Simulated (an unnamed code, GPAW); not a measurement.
# WSO (model structure): converging an optical spectrum

Which mesh, basis and number of bands does the spectrum of WSO (model structure) need? The cell is first relaxed with the unnamed code.

Method: DFT, PBE, plane-wave PAW (GPAW data sets), scalar-relativistic, RPA, optical limit, in GPAW 26.7.0.

This is a report of a sequence of runs, with most program output left out.

### 1. The starting structure

The cell holds 3 atoms: 1 W, 1 S and 1 O. Cell: a = 2.860 Å, b = 2.860 Å, c = 29.470 Å, α = 90.0°, β = 90.0°, γ = 60.0°. The S of the upper face replaced by O in a single layer of WS2. Vacuum lies along c. The height across the vacuum is the one that the program set for its solve, not the one typed.

### 2. Relaxation

The structure was built or cut out here, so it is relaxed before any spectrum is computed.

Input file input.yaml:

```yaml
crystal:
  lattice:
    - [2.8600274251, 0.0, 0.0]
    - [1.4300137125, 2.4768564056, 0.0]
    - [0.0, 0.0, 19.130357]
  atoms:
    - { symbol: W, position: [0.3333333333, 0.3333333333, 0.49911008] }
    - { symbol: S, position: [0.0, 0.0, 0.4259033] }
    - { symbol: O, position: [0.0, 0.0, 0.5740967] }
  periodic: [true, true, false]
kpoints:
  mp_grid: { grid: [9, 9, 1] }
scf:
  occupations: { method: fermi_dirac, width: 0.05 }
hamiltonian:
  xc: pbe
output:
  forces: true
  stress: true
relax:
  f_tol: 0.02
  max_steps: 50
  cell: {}
```

The run is started by

```console
$ dft run input.yaml --threads 1 --pin off --max-ram 5120MiB --backend cpu --events-out ev --progress --plain --runs-dir out
```

Wall time 43 s (1 thread of Intel Xeon at 2.70GHz, shared host); peak memory 0.45 GiB.

The relaxation ends with a largest force component of 0.0068 eV/Å.

### 3. Ground state

The self-consistent density comes first; it also tells whether there is a gap, which decides the occupations and the need for a Drude term.

The cell differs from the one that the last finished run ended in (c 29.470 → 19.130 Å).

Input file gs.py:

```python
from ase import Atoms
from ase.dft.bandgap import bandgap
from gpaw import GPAW, PW, FermiDirac

atoms = Atoms(['W', 'S', 'O'],
              cell=[[3.005419393717, 0.000000000029, 0.000000000000],
                    [1.502709696834, 2.602769544000, 0.000000000000],
                    [0.000000000000, 0.000000000000, 19.130357000000]],
              scaled_positions=[[0.333333333333, 0.333333333333, 0.512267396300],
                                [1.000000000000, 0.000000000000, 0.426797688700],
                                [1.000000000000, 0.000000000000, 0.573202311300]],
              pbc=[True, True, False])
atoms.calc = GPAW(mode=PW(500), xc='PBE', kpts={'size': (9, 9, 1), 'gamma': True},
                  occupations=FermiDirac(0.05), maxiter=150, txt='gs.txt')
print('energy (eV)', atoms.get_potential_energy())
print('Fermi level (eV)', atoms.calc.get_fermi_level())
print('valence electrons', atoms.calc.get_number_of_electrons())
print('gap (eV)', bandgap(atoms.calc, output=None)[0])
print('direct gap (eV)', bandgap(atoms.calc, direct=True, output=None)[0])
atoms.calc.write('gs.gpw')
```

The run is started by

```console
$ OMP_NUM_THREADS=1 python gs.py
```

There is a gap, 1.54 eV on this mesh (points off the mesh can give less), so no carriers' term is needed.

### 4. Bands for the response

At the fixed density, many empty bands are solved on the mesh of the response, since the spectrum sums over them.

Input file nscf.py:

```python
from ase.dft.bandgap import bandgap
from gpaw import GPAW, FermiDirac

calc = GPAW('gs.gpw').fixed_density(kpts={'size': (22, 22, 1), 'gamma': True}, nbands=55, convergence={'bands': 49},
                                    occupations=FermiDirac(0.001), txt='nscf.txt')
print('gap (eV)', bandgap(calc, output=None)[0])
print('direct gap (eV)', bandgap(calc, direct=True, output=None)[0])
print('top band over the Fermi level (eV)', min(calc.get_eigenvalues(kpt=k)[48] for k in range(len(calc.get_ibz_k_points()))) - calc.get_fermi_level())
calc.write('full.gpw', mode='all')
```

The run is started by

```console
$ OMP_NUM_THREADS=1 python nscf.py
```

### 5. Dielectric function, RPA

Local fields let the induced charge screen the field inside the cell, which as a rule lowers ε, most along directions where the density is uneven.

Input file df.py:

```python
from gpaw.response.df import DielectricFunction

df = DielectricFunction('full.gpw', frequencies={'type': 'nonlinear', 'domega0': 0.03, 'omega2': 8},
                        ecut=60,
                        eta=0.15,
                        nbands=49,
                        truncation='2D',
                        txt='df.txt')
for direction in ['x']:
    df.get_polarizability(xc='RPA', direction=direction, filename=f'df_{direction}.csv')
```

The run is started by

```console
$ OMP_NUM_THREADS=1 python df.py
```

Values under the direct gap are tails of Lorentzian lines. Table of absorbance of the free sheet, E ∥ x by photon energy; read off at these points:

| photon energy (eV) | absorbance of the free sheet, E ∥ x (%) |
| --- | --- |
| 0.00 | 0 |
| 0.50 | 0.0140 |
| 1.00 | 0.0656 |
| 1.50 | 0.205 |
| 2.00 | 0.749 |
| 2.50 | 5.37 |
| 3.00 | 8.86 |
| 3.38 | 11.5 |
| 3.50 | 11.2 |
| 4.00 | 9.64 |
| 4.50 | 12.0 |
| 5.00 | 18.5 |
| 5.50 | 13.3 |
| 6.00 | 13.1 |
| 6.50 | 11.0 |
| 7.00 | 9.59 |
| 7.50 | 11.6 |
| 8.00 | 11.3 |
| 8.50 | 13.2 |
| 8.58 | 13.3 |
| 9.00 | 11.7 |
| 9.50 | 8.77 |
| 10.00 | 7.93 |
| 10.31 | 9.63 |
| 10.50 | 9.06 |
| 11.00 | 7.72 |
| 11.50 | 8.30 |
| 12.00 | 7.62 |
| 12.50 | 8.35 |
| 13.00 | 5.24 |
| 13.50 | 5.25 |
| 14.00 | 6.10 |
| 14.50 | 5.46 |

The most distinct maxima of the absorbance of the free sheet, E ∥ x lie at 3.38, 4.98 and 8.58 eV, the highest at 4.98 eV. 

### 6. K-mesh of the sum at mesh points

A plain sum over mesh points converges slowly, because sharp features of the joint density of states are sampled at few places.

df.py is that of step 5.

Each run of this series follows a band step on its own mesh, and only the first axis is run.

| k-mesh of the sum at mesh points | static polarisability along x (Å) | against the last (%) | curve against the last (%) |
| --- | --- | --- | --- |
| 9×9×1 | 4.503 | +0.10 | 6.6 |
| 11×11×1 | 4.5 | +0.03 | 4.2 |
| 15×15×1 | 4.499 | +0.01 | 2.0 |
| 22×22×1 | 4.498 | +0.00 | 0.0 |

The curve's departure is the area between Im ε of a run and of the last, over the area under the last, as far as both reach.

The runs together. Table of absorbance of the free sheet by photon energy; read off at these points:

| photon energy (eV) | 9×9×1 (%) | 15×15×1 (%) | 22×22×1 (%) |
| --- | --- | --- | --- |
| 0.00 | 0 | 0 | 0 |
| 0.50 | 0.0141 | 0.0140 | 0.0140 |
| 1.00 | 0.0660 | 0.0656 | 0.0656 |
| 1.50 | 0.207 | 0.205 | 0.205 |
| 2.00 | 0.769 | 0.750 | 0.749 |
| 2.50 | 5.97 | 5.31 | 5.37 |
| 3.00 | 9.53 | 9.08 | 8.86 |
| 3.50 | 12.1 | 11.2 | 11.2 |
| 4.00 | 9.81 | 9.65 | 9.64 |
| 4.50 | 12.3 | 12.0 | 12.0 |
| 5.00 | 18.2 | 18.4 | 18.5 |
| 5.50 | 12.3 | 13.6 | 13.3 |
| 5.77 | 14.7 | 12.4 | 13.1 |
| 6.00 | 14.1 | 13.2 | 13.1 |
| 6.50 | 10.4 | 10.8 | 11.0 |
| 7.00 | 9.06 | 10.1 | 9.59 |
| 7.50 | 11.7 | 11.7 | 11.6 |
| 7.61 | 12.4 | 11.6 | 11.9 |
| 8.00 | 10.4 | 11.3 | 11.3 |
| 8.50 | 13.8 | 13.3 | 13.2 |
| 8.58 | 13.8 | 13.4 | 13.3 |
| 8.64 | 13.9 | 13.1 | 13.1 |
| 9.00 | 11.7 | 11.7 | 11.7 |
| 9.50 | 8.23 | 8.57 | 8.77 |
| 10.00 | 8.72 | 8.06 | 7.93 |
| 10.50 | 8.35 | 9.11 | 9.06 |
| 11.00 | 6.71 | 7.97 | 7.72 |
| 11.50 | 8.54 | 8.09 | 8.30 |
| 12.00 | 8.37 | 7.73 | 7.62 |
| 12.50 | 8.35 | 8.33 | 8.35 |
| 13.00 | 5.25 | 5.35 | 5.24 |
| 13.50 | 5.67 | 5.17 | 5.25 |
| 14.00 | 5.92 | 6.00 | 6.10 |
| 14.50 | 4.81 | 5.37 | 5.46 |

Even the cheapest run, 9×9×1, lies within 1 % of the last. The whole curve is within 5 % from 11×11×1 on.

### 7. Number of bands

Each empty band adds transitions at higher energy and a little to the static response.

df.py, as its differences from that of step 6:

```diff
@@ -5,3 +5,3 @@
                         eta=0.15,
-                        nbands=49,
+                        nbands=16,
                         truncation='2D',
```

The other runs of the series differ from it in this setting alone.

| number of bands | static polarisability along x (Å) | against the last (%) | main peak (eV) |
| --- | --- | --- | --- |
| 16 bands | 3.723 | -17.24 | 4.97 |
| 18 bands | 4.145 | -7.85 | 4.97 |
| 24 bands | 4.385 | -2.53 | 4.97 |
| 35 bands | 4.472 | -0.59 | 4.97 |
| 49 bands | 4.498 | +0.00 | 4.97 |

The runs together. Table of absorbance of the free sheet by photon energy; read off at these points:

| photon energy (eV) | 16 bands (%) | 24 bands (%) | 49 bands (%) |
| --- | --- | --- | --- |
| 0.00 | 0 | 0 | 0 |
| 0.20 | 0.00204 | 0.00214 | 0.00216 |
| 0.40 | 0.00832 | 0.00871 | 0.00878 |
| 0.60 | 0.0195 | 0.0204 | 0.0206 |
| 0.80 | 0.0368 | 0.0384 | 0.0388 |
| 1.00 | 0.0622 | 0.0650 | 0.0656 |
| 1.20 | 0.0997 | 0.104 | 0.105 |
| 1.40 | 0.156 | 0.162 | 0.164 |
| 1.60 | 0.245 | 0.254 | 0.257 |
| 1.80 | 0.399 | 0.413 | 0.418 |
| 2.00 | 0.715 | 0.738 | 0.749 |
| 2.20 | 1.58 | 1.63 | 1.66 |
| 2.40 | 3.84 | 3.95 | 4.02 |
| 2.60 | 6.12 | 6.26 | 6.36 |
| 2.80 | 7.63 | 7.79 | 7.90 |
| 3.00 | 8.58 | 8.78 | 8.86 |
| 3.20 | 10.1 | 10.3 | 10.4 |
| 3.40 | 11.4 | 11.5 | 11.5 |
| 3.60 | 10.7 | 10.7 | 10.6 |
| 3.80 | 9.41 | 9.47 | 9.42 |
| 4.00 | 9.56 | 9.66 | 9.64 |
| 4.20 | 13.2 | 13.2 | 13.2 |
| 4.24 | 13.4 | 13.4 | 13.3 |
| 4.40 | 12.1 | 12.2 | 12.2 |
| 4.60 | 12.5 | 12.6 | 12.6 |
| 4.80 | 15.6 | 15.7 | 15.8 |
| 5.00 | 18.3 | 18.5 | 18.5 |
| 5.20 | 15.0 | 15.7 | 15.8 |
| 5.40 | 12.2 | 13.9 | 13.8 |
| 5.60 | 10.7 | 13.0 | 12.9 |
| 5.80 | 11.2 | 13.1 | 13.1 |
| 6.00 | 11.7 | 13.1 | 13.1 |

From 35 bands on, the result stays within 1 % of the last run.

### 8. Local-field cutoff

This series holds local fields. The dielectric matrix grows with this cutoff, and its cost grows faster.

df.py, as its differences from that of step 7:

```diff
@@ -3,5 +3,5 @@
 df = DielectricFunction('full.gpw', frequencies={'type': 'nonlinear', 'domega0': 0.03, 'omega2': 8},
-                        ecut=60,
+                        ecut=10,
                         eta=0.15,
-                        nbands=16,
+                        nbands=49,
                         truncation='2D',
```

The other runs of the series differ from it in this setting alone.

| local-field cutoff | static polarisability along x (Å) | against the last (%) | main peak (eV) | curve against the last (%) |
| --- | --- | --- | --- | --- |
| 10 eV | 4.765 | +10.97 | 4.96 | 11.1 |
| 20 eV | 4.765 | +10.97 | 4.96 | 11.1 |
| 40 eV | 4.526 | +5.40 | 4.97 | 5.4 |
| 60 eV | 4.498 | +4.77 | 4.97 | 4.6 |
| 100 eV | 4.378 | +1.96 | 4.98 | 1.7 |
| 150 eV | 4.294 | +0.00 | 4.99 | 0.0 |

The runs together. The absorbance of the free sheet by photon energy; read off at these points:

| photon energy (eV) | 10 eV (%) | 60 eV (%) | 150 eV (%) |
| --- | --- | --- | --- |
| 0.00 | 0 | 0 | 0 |
| 0.50 | 0.0157 | 0.0140 | 0.0127 |
| 1.00 | 0.0746 | 0.0656 | 0.0593 |
| 1.50 | 0.240 | 0.205 | 0.183 |
| 2.00 | 0.942 | 0.749 | 0.653 |
| 2.50 | 6.96 | 5.37 | 4.63 |
| 3.00 | 9.84 | 8.86 | 7.85 |
| 3.30 | 11.0 | 11.1 | 10.1 |
| 3.50 | 9.88 | 11.2 | 10.8 |
| 4.00 | 9.01 | 9.64 | 9.15 |
| 4.50 | 12.1 | 12.0 | 11.9 |
| 5.00 | 19.4 | 18.5 | 18.4 |
| 5.50 | 13.6 | 13.3 | 13.2 |
| 6.00 | 13.8 | 13.1 | 12.9 |
| 6.50 | 11.3 | 11.0 | 11.1 |
| 7.00 | 10.2 | 9.59 | 9.37 |
| 7.50 | 12.2 | 11.6 | 11.0 |
| 8.00 | 11.8 | 11.3 | 10.9 |
| 8.50 | 14.0 | 13.2 | 12.9 |
| 8.58 | 13.9 | 13.3 | 13.2 |
| 8.64 | 13.7 | 13.1 | 13.2 |
| 9.00 | 12.1 | 11.7 | 12.1 |
| 9.50 | 9.30 | 8.77 | 9.20 |
| 10.00 | 8.86 | 7.93 | 8.27 |
| 10.50 | 9.10 | 9.06 | 9.61 |
| 11.00 | 8.06 | 7.72 | 8.12 |
| 11.50 | 9.28 | 8.30 | 8.70 |
| 12.00 | 9.06 | 7.62 | 7.86 |
| 12.34 | 9.94 | 8.03 | 8.16 |
| 12.50 | 9.30 | 8.35 | 8.52 |
| 13.00 | 5.44 | 5.24 | 5.36 |
| 13.50 | 6.12 | 5.25 | 5.30 |
| 14.00 | 6.67 | 6.10 | 6.18 |
| 14.50 | 6.00 | 5.46 | 5.56 |

The last two runs still differ by 2.0 %, so the local-field cutoff isn't converged to 1 % within this series. The whole curve is within 5 % from 60 eV on.

### 9. Summary of results

| Item | Value |
| --- | --- |
| k-mesh of the sum at mesh points | 9×9×1 (4.503 Å) |
| number of bands | 35 bands (4.472 Å) |
| local-field cutoff | not converged (4.294 Å) |

**Reading.** Settings that hold the static response within 1 %: number of bands: 35 bands; k-mesh of the sum at mesh points: 9×9×1. Not converged here: local-field cutoff. The static response is most sensitive to the number of bands, where the cheapest run is off by 17.2 %. For the whole curve within 5 %: k-mesh of the sum at mesh points: 11×11×1; local-field cutoff: 60 eV. Converging each setting alone doesn't prove that they hold together. Convergence concerns the numerics only. Excitons and phonon-assisted transitions are missing; PBE gaps are as a rule too small, which pulls the onset down and the polarisability up. Spin-orbit coupling is left out although heavy atoms are present. The sum runs over mesh points, so small or evenly spaced maxima can still be ripples of the mesh. GPAW gives the polarisability directly, with the Coulomb interaction cut off across the sheet. The mesh misses the corner K of the hexagonal zone, so gaps read from it can be too wide where band edges lie there. In this version of GPAW the matrix elements of the optical limit are incomplete, which can lower ε − 1 by up to a tenth where first-row anions or d states rule, and shift it by more in d metals.

[Machine, clock and banner lines and Python warnings are left out of the logs.]

[Logs are printed without paths, hosts, clocks, repeated set-up lines and the standing remarks that a program may print on its own settings, such as how far it seeks lower states.]

[Hosts, paths, dates, database ids (printed as entryN), source tags and the programs' standing remarks are cut or masked in the printed files.]
